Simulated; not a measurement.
**Si_C (+2) in a 54-atom cell of SiC (F-43m)**

One charge state (+2) of a antisite in SiC (F-43m), run in a cell of 54 host atoms with 1 C taken out and 1 Si put in.

Calculated with an electronic-structure code; plane-wave PAW DFT, r2SCAN; relaxation and single points of a defect supercell at fixed charge in a uniform background.

### 1. The structure

The cell holds 54 atoms: 28 Si and 26 C. Its edges and angles: a = 9.242 Å, b = 9.242 Å, c = 9.242 Å, α = 60.0°, β = 60.0°, γ = 60.0°. It derives from SiC (space group F-43m). Nearest the centre at fractional (0.417, 0.417, 0.417): Si28 at 0.00 Å, Si29 at 1.89 Å, Si45 at 1.89 Å, Si33 at 1.89 Å, Si27 at 1.89 Å, C46 at 3.08 Å, C34 at 3.08 Å, C30 at 3.08 Å. The cell carries charge +2.

The host's dielectric constants go in as inputs: 7.01 for the electrons alone, 10.34 with the ions, computed on the host (DFPT, PBEsol, on the LDA cell), and a cell off the functional's own equilibrium shifts the ionic part.

The cell's shortest repeat is 9.2 Å.

The run is spin-polarised, with the moment locked to 2 μB.

### 2. Relaxing the atoms, r2SCAN

Random displacements of about 0.05 Å break the site symmetry at the start, so that the relaxation can reach a distorted minimum if there is one. Forces are taken on a 2×2×2 shifted mesh. The cell holds 2 electrons fewer than the neutral one, with a uniform background that keeps it neutral on the whole. The moment is locked at 2 μB to get this spin state; other moments, where tried, are runs of their own.

qp2_M2.relax/input.yaml

```yaml
crystal:
  lattice:
    - [0.0, 6.53484224, 6.53484224]
    - [6.53484224, 0.0, 6.53484224]
    - [6.53484224, 6.53484224, 0.0]
  atoms:
    - { symbol: Si, position: [0.0, 0.0, 0.0] }
    - { symbol: C, position: [0.08333333, 0.08333333, 0.08333333] }
    - { symbol: Si, position: [0.0, 0.0, 0.33333333] }
    - { symbol: C, position: [0.08333333, 0.08333333, 0.41666667] }
    - { symbol: Si, position: [0.0, 0.0, 0.66666667] }
    - { symbol: C, position: [0.08333333, 0.08333333, 0.75] }
    - { symbol: Si, position: [0.0, 0.33333333, 0.0] }
    - { symbol: C, position: [0.08333333, 0.41666667, 0.08333333] }
    - { symbol: Si, position: [0.0, 0.33333333, 0.33333333] }
    - { symbol: C, position: [0.08333333, 0.41666667, 0.41666667] }
    - { symbol: Si, position: [0.0, 0.33333333, 0.66666667] }
    - { symbol: C, position: [0.08333333, 0.41666667, 0.75] }
    - { symbol: Si, position: [0.0, 0.66666667, 0.0] }
    - { symbol: C, position: [0.08333333, 0.75, 0.08333333] }
    - { symbol: Si, position: [0.0, 0.66666667, 0.33333333] }
    - { symbol: C, position: [0.08333333, 0.75, 0.41666667] }
    - { symbol: Si, position: [0.0, 0.66666667, 0.66666667] }
    - { symbol: C, position: [0.08333333, 0.75, 0.75] }
    - { symbol: Si, position: [0.33333333, 0.0, 0.0] }
    - { symbol: C, position: [0.41666667, 0.08333333, 0.08333333] }
    - { symbol: Si, position: [0.33333333, 0.0, 0.33333333] }
    - { symbol: C, position: [0.41666667, 0.08333333, 0.41666667] }
    - { symbol: Si, position: [0.33333333, 0.0, 0.66666667] }
    - { symbol: C, position: [0.41666667, 0.08333333, 0.75] }
    - { symbol: Si, position: [0.33333333, 0.33333333, 0.0] }
    - { symbol: C, position: [0.41666667, 0.41666667, 0.08333333] }
    - { symbol: Si, position: [0.33333333, 0.33333333, 0.33333333] }
    - { symbol: Si, position: [0.41666667, 0.41666667, 0.41666667] }
    - { symbol: Si, position: [0.33333333, 0.33333333, 0.66666667] }
    - { symbol: C, position: [0.41666667, 0.41666667, 0.75] }
    - { symbol: Si, position: [0.33333333, 0.66666667, 0.0] }
    - { symbol: C, position: [0.41666667, 0.75, 0.08333333] }
    - { symbol: Si, position: [0.33333333, 0.66666667, 0.33333333] }
    - { symbol: C, position: [0.41666667, 0.75, 0.41666667] }
    - { symbol: Si, position: [0.33333333, 0.66666667, 0.66666667] }
    - { symbol: C, position: [0.41666667, 0.75, 0.75] }
    - { symbol: Si, position: [0.66666667, 0.0, 0.0] }
    - { symbol: C, position: [0.75, 0.08333333, 0.08333333] }
    - { symbol: Si, position: [0.66666667, 0.0, 0.33333333] }
    - { symbol: C, position: [0.75, 0.08333333, 0.41666667] }
    - { symbol: Si, position: [0.66666667, 0.0, 0.66666667] }
    - { symbol: C, position: [0.75, 0.08333333, 0.75] }
    - { symbol: Si, position: [0.66666667, 0.33333333, 0.0] }
    - { symbol: C, position: [0.75, 0.41666667, 0.08333333] }
    - { symbol: Si, position: [0.66666667, 0.33333333, 0.33333333] }
    - { symbol: C, position: [0.75, 0.41666667, 0.41666667] }
    - { symbol: Si, position: [0.66666667, 0.33333333, 0.66666667] }
    - { symbol: C, position: [0.75, 0.41666667, 0.75] }
    - { symbol: Si, position: [0.66666667, 0.66666667, 0.0] }
    - { symbol: C, position: [0.75, 0.75, 0.08333333] }
    - { symbol: Si, position: [0.66666667, 0.66666667, 0.33333333] }
    - { symbol: C, position: [0.75, 0.75, 0.41666667] }
    - { symbol: Si, position: [0.66666667, 0.66666667, 0.66666667] }
    - { symbol: C, position: [0.75, 0.75, 0.75] }
  host:
    repeats: [3, 3, 3]
    atoms:
      - { symbol: Si, position: [0.0, 0.0, 0.0] }
      - { symbol: C, position: [0.25, 0.25, 0.25] }
total_charge: 2
basis:
  ecutwfc: 500
  xc_grid: 2
hamiltonian:
  xc: r2scan
kpoints:
  mp_grid: { grid: [2, 2, 2], shift: [0.5, 0.5, 0.5] }
magnetization:
  spin_polarized: true
  initial_magnetization: 2
  spin_locking: { lock_magnetization: hard }
scf:
  occupations: { method: fixed }
  max_iter: 100
output:
  forces: true
  charged_corrections:
    epsilon: 7.01
    static_epsilon: 10.34
    defect_position: [0.416667, 0.416667, 0.416667]
relax:
  f_tol: 0.02
  max_steps: 80
  random_displacement: { amplitude: 0.05, seed: 5669 }
checkpoint:
  write: "../qp2_M2.relax.run"
  compress: false
  write_wavefunctions: true
  write_every: 100000
```

On the command line:

```
$ dft run input.yaml --threads 4 --pin off --max-ram 7536MiB --backend cpu --events-out ev --progress --plain --runs-dir out
```

Numbers of over 12 decimals in the logs are rounded to 6 here.

The log of the run:

```text
[... repeated set-up lines and file paths are left out, and long positions are rounded to six places ...]
Warning: This run holds its total moment fixed (magnetization.spin_locking.lock_magnetization: hard) and mixes its density by anderson or broyden (scf.mixing.algorithm, typed or taken by auto). [...]
Engine: dft, aarch64-unknown-linux-gnu
Pseudopotentials: kind: paw
Pseudopotential: Si, paw, valence charge 4, recommended cutoff 500 eV (meta_gga), Si.paw
Pseudopotential: C, paw, valence charge 4, recommended cutoff 500 eV (meta_gga), C.paw
Functional definition: r2SCAN
  parameter k0 = 0.174
  parameter k1 = 0.065
  parameter a1 = 4.9479
  exchange = r2scan_x(k0 = k0, k1 = k1, a1 = a1)
  correlation = r2scan_c
Crystal: 54 atoms, lattice volume = 558.130 Å³
Basis set: ecut = 500 eV, 14163 PW (Γ), exchange–correlation on 144×144×144 points (8 copies of the dense FFT grid, shifted against one another)
Bands: 162, of which v1, the nominal top of the filled ones, is band 107 counted from 1 (106 counted from 0)
Symmetry: 1 space group operations
k-points: 4 of 8 (time reversal used)
Non-local potential: Si, projectors of the file, l = 0: 2, l = 1: 2, l = 2: 2
Non-local potential: C, projectors of the file, l = 0: 2, l = 1: 2, l = 2: 1
PAW form: soft (Blöchl's): semilocal exchange-correlation on the pseudo side does not see the compensation charge
PAW frozen core: Si, regenerated for the run's functional (the file was generated under x = pbe(κ = 0.804, μ = 0.219515), c = pbe(β = 0.066725))
PAW frozen core: C, regenerated for the run's functional (the file was generated under x = pbe(κ = 0.804, μ = 0.219515), c = pbe(β = 0.066725))
PAW one-centre angular grid: Si, 302 points (default); XC on 160 Gauss nodes
PAW one-centre angular grid: C, 302 points (default); XC on 239 of its mesh's 2573 points in the sphere
Initial density: superposition of atomic densities (chi_scale 0.1, normalization cell)
Starting moments: Σ|m| = 2 μB on 54 of 54 sites
Initial wavefunctions: pseudopotential atomic-orbital guess
Functional: x = r2scan, c = r2scan; τ floored in thin density (d = 2e-4 eV/Å³)
SCF iter   1: F=—  HF=-24497.221616 eV  |F-HF|=—  |Δ(HF+E_count)|=         —  Δρ=7.42e-2 (↑7.42e-2 ↓7.15e-2)  dr2=1.46e2  dr2_τ=3.80e0  dr2_m=4.30e-2  M=2.000 μB ∫|m|=2.001 μB  β_m=1.20  ethr=3.10e-3  ⟨swp⟩=5.0  Hψ=4526  notcnv=0  defer=416
preconditioner: auto → Resta (q_TF=auto, 2.325 Å⁻¹)  ε∞=3.9  [insulator: Δε(μ)=0.047 eV  Ē_g=13.392 eV  n_scr=112 (ndim 8)  ℏωp=23.0 eV  f_vac=0.000  ε∞_Penn≈3.9]
spin=Collinear: Resta preconditioning applied to the charge; magnetization (m = ρ↑ − ρ↓) channel mixes plain (no charge-response kernel on spin).
SCF iter   2: F=—  HF=-24470.156483 eV  |F-HF|=—  |Δ(HF+E_count)|=    2.71e1  Δρ=4.27e-2 (↑4.27e-2 ↓4.19e-2)  dr2=4.78e1  dr2_τ=3.35e-1  dr2_m=1.21e-2  M=2.000 μB ∫|m|=2.182 μB  β_m=1.20  ethr=3.10e-3  ⟨swp⟩=3.0  Hψ=2264  notcnv=0  defer=424  κ⁻¹=1.0e0(r=1)
SCF iter   3: F=—  HF=-24461.255862 eV  |F-HF|=—  |Δ(HF+E_count)|=    8.90e0  Δρ=1.64e-2 (↑1.64e-2 ↓1.64e-2)  dr2=4.85e0  dr2_τ=1.71e-2  dr2_m=5.42e-3  M=2.000 μB ∫|m|=2.337 μB  β_m=1.20  ethr=3.10e-3  ⟨swp⟩=3.0  Hψ=1805  notcnv=0  defer=423  κ⁻¹=7.7e-2(r=2)
SCF iter   4: F=—  HF=-24461.530151 eV  |F-HF|=—  |Δ(HF+E_count)|=   2.74e-1  Δρ=1.04e-2 (↑1.04e-2 ↓1.03e-2)  dr2=1.48e0  dr2_τ=7.81e-3  dr2_m=6.15e-4  M=2.000 μB ∫|m|=2.266 μB  β_m=1.20  ethr=2.27e-3  ⟨swp⟩=3.0  Hψ=2060  notcnv=0  defer=419  κ⁻¹=6.4e-3(r=3)
SCF iter   5: F=—  HF=-24461.734252 eV  |F-HF|=—  |Δ(HF+E_count)|=   2.04e-1  Δρ=3.12e-3 (↑3.00e-3 ↓3.12e-3)  dr2=1.70e-1  dr2_τ=1.06e-3  dr2_m=4.61e-4  M=2.000 μB ∫|m|=2.193 μB  β_m=1.20  ethr=6.91e-4  ⟨swp⟩=2.9  Hψ=1489  notcnv=0  defer=424  κ⁻¹=5.8e-4(r=4)
SCF iter   6: F=—  HF=-24461.756369 eV  |F-HF|=—  |Δ(HF+E_count)|=   2.21e-2  Δρ=9.62e-4 (↑9.62e-4 ↓8.64e-4)  dr2=1.49e-2  dr2_τ=1.33e-4  dr2_m=7.12e-4  M=2.000 μB ∫|m|=2.211 μB  β_m=1.20  ethr=7.94e-5  ⟨swp⟩=3.0  Hψ=1672  notcnv=0  defer=424  κ⁻¹=1.4e-4(r=5)
SCF iter   7: F=—  HF=-24461.759996 eV  |F-HF|=—  |Δ(HF+E_count)|=   3.63e-3  Δρ=5.20e-4 (↑4.95e-4 ↓5.20e-4)  dr2=4.36e-3  dr2_τ=3.17e-5  dr2_m=5.74e-5  M=2.000 μB ∫|m|=2.213 μB  β_m=1.20  ethr=6.96e-6  ⟨swp⟩=2.2  Hψ=1577  notcnv=0  defer=424  κ⁻¹=3.6e-5(r=6)
SCF iter   8: F=—  HF=-24461.760093 eV  |F-HF|=—  |Δ(HF+E_count)|=   9.75e-5  Δρ=3.05e-4 (↑2.73e-4 ↓3.05e-4)  dr2=9.74e-4  dr2_τ=1.13e-5  dr2_m=2.59e-5  M=2.000 μB ∫|m|=2.212 μB  β_m=1.20  ethr=2.04e-6  ⟨swp⟩=2.0  Hψ=1973  notcnv=0  defer=424  κ⁻¹=5.3e-6(r=7)
SCF iter   9: F=—  HF=-24461.760385 eV  |F-HF|=—  |Δ(HF+E_count)|=   2.92e-4  Δρ=1.09e-4 (↑1.07e-4 ↓1.09e-4)  dr2=1.74e-4  dr2_τ=1.45e-6  dr2_m=2.12e-6  M=2.000 μB ∫|m|=2.215 μB  β_m=1.20  ethr=4.55e-7  ⟨swp⟩=2.0  Hψ=1636  notcnv=0  defer=424  κ⁻¹=1.5e-6(r=8)
SCF iter  10: F=—  HF=-24461.760456 eV  |F-HF|=—  |Δ(HF+E_count)|=   7.03e-5  Δρ=4.93e-5 (↑4.47e-5 ↓4.93e-5)  dr2=4.46e-5  dr2_τ=3.68e-7  dr2_m=2.15e-6  M=2.000 μB ∫|m|=2.214 μB  β_m=1.20  ethr=8.12e-8  ⟨swp⟩=2.0  Hψ=1755  notcnv=0  defer=424  κ⁻¹=8.5e-7(r=8)
SCF iter  11: F=—  HF=-24461.760467 eV  |F-HF|=—  |Δ(HF+E_count)|=   1.11e-5  Δρ=1.64e-5 (↑1.42e-5 ↓1.64e-5)  dr2=4.02e-6  dr2_τ=4.07e-8  dr2_m=2.62e-7  M=2.000 μB ∫|m|=2.213 μB  β_m=1.20  ethr=4.67e-9  ⟨swp⟩=2.1  Hψ=3671  notcnv=0  κ⁻¹=1.8e-6(r=8)
SCF iter  12: F=-24461.760466 eV  HF=-24461.760466 eV  |F-HF|=7.68e-7  |Δ(HF+E_count)|=   2.88e-7  Δρ=7.70e-6 (↑7.70e-6 ↓7.37e-6)  dr2=1.16e-6  dr2_τ=6.33e-9  dr2_m=1.16e-8  M=2.000 μB ∫|m|=2.213 μB  ethr=1.88e-9  ⟨swp⟩=3.0  Hψ=3016  notcnv=0
SCF 1 converged in 12 iterations: F = -24461.760466 eV  dr2 = 1.16e-6
  greatest PAW one-centre occupation: 0.796 electrons in one spin orbital (limit 2), on the Si atom at site 27 (counted from 0), in its partial waves of l = 0
relax step   1: F+E_penalty+E_count = -24461.76046561 eV  Δ(F+E_penalty+E_count) = +0.000e0 eV  max|allowed force component| = 6.799e0 eV/Å  Δτ_max = 0.0000 Å  (12 SCF iters, dr2 threshold 1.00e-5 eV, accepted)
[... the SCF cycles and remarks between the steps are left out from here to the last step ...]
relax step   2: F+E_penalty+E_count = -24467.47442299 eV  Δ(F+E_penalty+E_count) = -5.714e0 eV  max|allowed force component| = 1.988e0 eV/Å  Δτ_max = 0.1963 Å  (8 SCF iters, dr2 threshold 1.00e-4 eV, accepted)
relax step   3: F+E_penalty+E_count = -24468.49214413 eV  Δ(F+E_penalty+E_count) = -1.018e0 eV  max|allowed force component| = 3.878e-1 eV/Å  Δτ_max = 0.1303 Å  (8 SCF iters, dr2 threshold 1.00e-4 eV, accepted)
relax step   4: F+E_penalty+E_count = -24468.52598405 eV  Δ(F+E_penalty+E_count) = -3.384e-2 eV  max|allowed force component| = 6.347e-2 eV/Å  Δτ_max = 0.0274 Å  (8 SCF iters, dr2 threshold 9.40e-6 eV, accepted)
relax step   5: F+E_penalty+E_count = -24468.52450043 eV  Δ(F+E_penalty+E_count) = +1.484e-3 eV  max|allowed force component| = 1.086e-1 eV/Å  Δτ_max = 0.0138 Å  (8 SCF iters, rejected (line search))
SCF iter   1: F=—  HF=-24468.527274 eV  |F-HF|=—  |Δ(HF+E_count)|=         —  Δρ=2.56e-4 (↑2.30e-4 ↓2.56e-4)  dr2=1.24e-3  dr2_τ=2.09e-4  dr2_m=1.27e-5  M=2.000 μB ∫|m|=2.134 μB  β_m=1.20  ethr=7.47e-6  ⟨swp⟩=5.0  Hψ=2564  notcnv=0  defer=423
SCF iter   2: F=—  HF=-24468.527294 eV  |F-HF|=—  |Δ(HF+E_count)|=   2.01e-5  Δρ=1.78e-4 (↑1.70e-4 ↓1.78e-4)  dr2=6.33e-4  dr2_τ=8.92e-7  dr2_m=7.25e-7  M=2.000 μB ∫|m|=2.134 μB  β_m=1.20  ethr=5.80e-7  ⟨swp⟩=1.1  Hψ=1361  notcnv=0  defer=423  κ⁻¹=1.0e0(r=1)
SCF iter   3: F=—  HF=-24468.527178 eV  |F-HF|=—  |Δ(HF+E_count)|=   1.15e-4  Δρ=8.36e-5 (↑8.36e-5 ↓8.07e-5)  dr2=1.30e-4  dr2_τ=2.56e-7  dr2_m=1.56e-7  M=2.000 μB ∫|m|=2.134 μB  β_m=1.20  ethr=2.96e-7  ⟨swp⟩=2.2  Hψ=1612  notcnv=0  defer=384  κ⁻¹=2.5e-1(r=2)
SCF iter   4: F=—  HF=-24468.527169 eV  |F-HF|=—  |Δ(HF+E_count)|=   9.36e-6  Δρ=2.81e-5 (↑2.81e-5 ↓2.67e-5)  dr2=1.35e-5  dr2_τ=4.98e-8  dr2_m=1.48e-7  M=2.000 μB ∫|m|=2.134 μB  β_m=1.20  ethr=6.09e-8  ⟨swp⟩=2.0  Hψ=1560  notcnv=0  defer=384  κ⁻¹=8.6e-3(r=3)
SCF iter   5: F=—  HF=-24468.526938 eV  |F-HF|=—  |Δ(HF+E_count)|=   2.31e-4  Δρ=1.22e-5 (↑1.19e-5 ↓1.22e-5)  dr2=2.25e-6  dr2_τ=1.10e-8  dr2_m=3.45e-8  M=2.000 μB ∫|m|=2.134 μB  β_m=1.20  ethr=6.30e-9  ⟨swp⟩=2.0  Hψ=1618  notcnv=0  defer=384  κ⁻¹=1.1e-3(r=4)
SCF iter   6: F=—  HF=-24468.526939 eV  |F-HF|=—  |Δ(HF+E_count)|=   7.59e-7  Δρ=6.10e-6 (↑6.06e-6 ↓6.10e-6)  dr2=5.65e-7  dr2_τ=3.29e-9  dr2_m=6.12e-9  M=2.000 μB ∫|m|=2.134 μB  β_m=1.20  ethr=1.05e-9  ⟨swp⟩=2.0  Hψ=1560  notcnv=0  defer=384  κ⁻¹=5.4e-4(r=5)
SCF iter   7: F=—  HF=-24468.526939 eV  |F-HF|=—  |Δ(HF+E_count)|=   2.07e-7  Δρ=2.10e-6 (↑2.10e-6 ↓1.99e-6)  dr2=7.45e-8  dr2_τ=4.66e-10  dr2_m=1.24e-9  M=2.000 μB ∫|m|=2.134 μB  β_m=1.20  ethr=4.67e-11  ⟨swp⟩=2.0  Hψ=3744  notcnv=0  κ⁻¹=1.1e-4(r=6)
SCF iter   8: F=-24468.526939 eV  HF=-24468.526939 eV  |F-HF|=4.47e-9  |Δ(HF+E_count)|=   2.97e-8  Δρ=7.97e-7 (↑7.89e-7 ↓7.97e-7)  dr2=1.08e-8  dr2_τ=8.36e-11  dr2_m=1.64e-10  M=2.000 μB ∫|m|=2.134 μB  ethr=3.48e-11  ⟨swp⟩=3.0  Hψ=3031  notcnv=0
SCF 6 converged in 8 iterations: F = -24468.526939 eV  dr2 = 1.08e-8
relax step   6: F+E_penalty+E_count = -24468.52693875 eV  Δ(F+E_penalty+E_count) = -9.547e-4 eV  max|allowed force component| = 1.732e-2 eV/Å  Δτ_max = 0.0065 Å  (8 SCF iters, accepted)
NSCF: frozen V_eff on 4 k-points
the band table was solved once a step of the walk had ended and its energy, with any forces and stress, was formed, with the checks that follow a solve (7424 applications of the Hamiltonian). They found nothing against the state; [...]
iter 1 solved again at ethr=5.03e-12 eV; its pass at ethr=3.10e-3 eV (dr2=1.08e-8 eV) is discarded
SCF iter   1: F=—  HF=-24468.526939 eV  |F-HF|=—  |Δ(HF+E_count)|=         —  Δρ=7.96e-7 (↑7.88e-7 ↓7.96e-7)  dr2=1.07e-8  dr2_τ=8.35e-11  dr2_m=1.63e-10  M=2.000 μB ∫|m|=2.134 μB  β_m=1.20  ethr=5.03e-12  ⟨swp⟩=1.0  Hψ=3624  notcnv=0
SCF iter   2: F=-24468.526939 eV  HF=-24468.526939 eV  |F-HF|=3.30e-9  |Δ(HF+E_count)|=   3.17e-9  Δρ=5.79e-7 (↑5.77e-7 ↓5.79e-7)  dr2=5.53e-9  dr2_τ=2.89e-11  dr2_m=8.75e-12  M=2.000 μB ∫|m|=2.134 μB  ethr=5.02e-12  ⟨swp⟩=2.0  Hψ=2184  notcnv=0
SCF 7 converged in 2 iterations: F = -24468.526939 eV  dr2 = 5.53e-9
NSCF: frozen V_eff on 4 k-points
the band table was solved once a step of the walk had ended and its energy, with any forces and stress, was formed, with the checks that follow a solve (4680 applications of the Hamiltonian). They found nothing against the state; [...]
SCF converged after 2 iterations
Stability not checked: this state was not tested for a lower state beside it, because the mixer in use, unlike msr1, does not test its closes by its own steps (another_mixer; see scf.mixing.algorithm and scf.lower_state_search)
Magnetization: 2.0000 μB (108.0000 up, 106.0000 down)
Absolute magnetization: 2.1363 μB (∫|ρ↑−ρ↓|, with the PAW one-centre terms)
Spin contamination: 0.0056 ħ² per cell (⟨S²⟩ above its minimum at these occupations)
Per-site moments (μB) at R_I (Å): [(0.000332282, 0.776784), (0.00690593, 0.775724), (0.00791228, 0.770889), [... 51 left out ...]
Free energy (F): -24468.526939 eV
Harris-Foulkes:  -24468.526939 eV  (|F-HF|=3.30e-9)
Internal energy: -24468.526939 eV  (E = F + TS)
E sigma→0 (E₀):  -24468.526939 eV
Fermi energy:    9.766749 (↑ 9.766749, ↓ 9.696783) eV
--- Per-component energies (eV) ---
  E_band       = 707.725875
  E_kinetic    = 3608.262441
  E_local      = -2749.947592  (includes V_loc(G=0)·N_el)
  E_nonlocal   = 1362.258692
  E_hartree    = 874.064222
  E_xc         = -2725.911171
  E_vxc        = -3166.558696  (∫ρ·V_xc dr)
  E_paw        = -17166.541443  (= ΣΔE_a)
  E_vpaw       = -242.300758  (= ΣTr[D̂ρ^β])
  E_aug_tail   = 0.000223  (compensation charges beyond the density's cutoff)
  E_vtau       = 147.883166  (kinetic-family band-sum trace: ∫τ·v_τ [+ j·A + Jᵃ·Aᵃ] dr)
  E_ewald      = -7667.928070
  E_core_change = -2.784241  (= ΣΔE_core)
  E_smearing   = -0.000000  (= −TS)
  E_closure    = -0.000000  (closes the sum)
  E_deformation_potential = 36.644576  (in the stress; not in F)
  Σ components = -24468.526939   (vs F -24468.526939, Δ=0.00e0)
--- Forces (eV/Å), atoms counted from 1 ---
  atom   1  Si     0.00301400    -0.00333997    -0.00288494
  atom   2  C      0.00243904     0.00394373     0.00160219
  [... 23 atoms left out ...]
  atom  26  C      0.00471310     0.00223238    -0.00493871
  atom  27  Si     0.00273312     0.00536038     0.00673909
  atom  28  Si    -0.00342022     0.00206539     0.00361534
  atom  29  Si    -0.00790663    -0.00486757     0.00076593
  atom  30  C     -0.00250303    -0.00418552    -0.00295351
  [... 1 atom left out ...]
  atom  32  C      0.00318285     0.00122962    -0.00254021
  atom  33  Si    -0.01572173     0.00755853    -0.01098692
  atom  34  C     -0.00028690    -0.00039232    -0.00187069
  [... 10 atoms left out ...]
  atom  45  Si     0.00417585    -0.00936696    -0.01077129
  atom  46  C     -0.00447715    -0.00278481    -0.00272531
  [... 8 atoms left out ...]
  max |Σ_I F_I| component: 8.17e-4 eV/Å
--- Charged-cell corrections in eV (Makov–Payne, q = +2.000 e, ε = 10.340) ---
  F (periodic)     = -24468.526939  (uncorrected; the corrections below are reported, never added to it)
  E_corr1          = +0.977063  (monopole, q²α_M/2εL)
  F Makov-Payne    = -24467.549876  (F + E_corr1; no measured alignment; for a localised charge, not one spread in a band: unchecked)
  no potential alignment in this run, which stands beside a crystal: run the host's input off dft write-host-input, and read the two finished runs by dft place-levels (neither reads a slab, a wire or a sheet, whose cell leaves a vacuum)
--- Band table (eV; the first three rows and the last of 8) ---
  k-point 0 ↑: bands = ["-6.6050", "-5.5271", "-4.9133", "-4.9124", [... 154 left out ...] "17.9813", "18.2351", "18.3849", "18.4636"]
  k-point 1 ↑: bands = ["-6.2494", "-5.8693", "-5.5009", "-5.2208", [... 154 left out ...] "18.2089", "18.2122", "18.2993", "18.3458"]
  [... further k-points left out ...]
--- Relaxed structure (6 steps of the walk, 5 accepted, 0 SCFs on fresh bases) ---
  F+E_penalty+E_count = -24468.52693875 eV   max|allowed force component| = 1.732e-2 eV/Å
  atoms:
    - { symbol: Si, position: [-0.000126, -0.000848, 2.722312350263525e-5] }
    - { symbol: C, position: [0.083457, 0.082764, 0.083637] }
    [... 23 atoms left out ...]
    - { symbol: C, position: [0.417939, 0.417230, 0.078317] }
    - { symbol: Si, position: [0.319999, 0.319290, 0.320201] }
    - { symbol: Si, position: [0.416571, 0.416000, 0.416800] }
    - { symbol: Si, position: [0.320357, 0.319658, 0.706183] }
    - { symbol: C, position: [0.417847, 0.417139, 0.753523] }
    [... 1 atom left out ...]
    - { symbol: C, position: [0.417970, 0.752641, 0.078045] }
    - { symbol: Si, position: [0.320319, 0.705410, 0.320515] }
    - { symbol: C, position: [0.417836, 0.752649, 0.418015] }
    [... 10 atoms left out ...]
    - { symbol: Si, position: [0.706004, 0.319656, 0.320543] }
    - { symbol: C, position: [0.753345, 0.417142, 0.418022] }
    [... 8 atoms left out ...]
```

It took 6.2 min on 4 threads of Arm Neoverse V1, shared host; peak memory 3.3 GiB.

(Part 1 of 2 ends here.)

[Logs are printed without paths, hosts, clocks, repeated set-up lines and the standing remarks that a program may print on its own settings, such as how far it seeks lower states.]

[Hosts, paths, dates, database ids (printed as entryN), source tags and the programs' standing remarks are cut or masked in the printed files.]

[A defect's name tells the site on which it was built; relaxed atoms can leave that site.]

[For some hosts the program warned that the k-mesh of the response run may be too coarse for force constants and the static dielectric constant; such warnings are not shown here.]
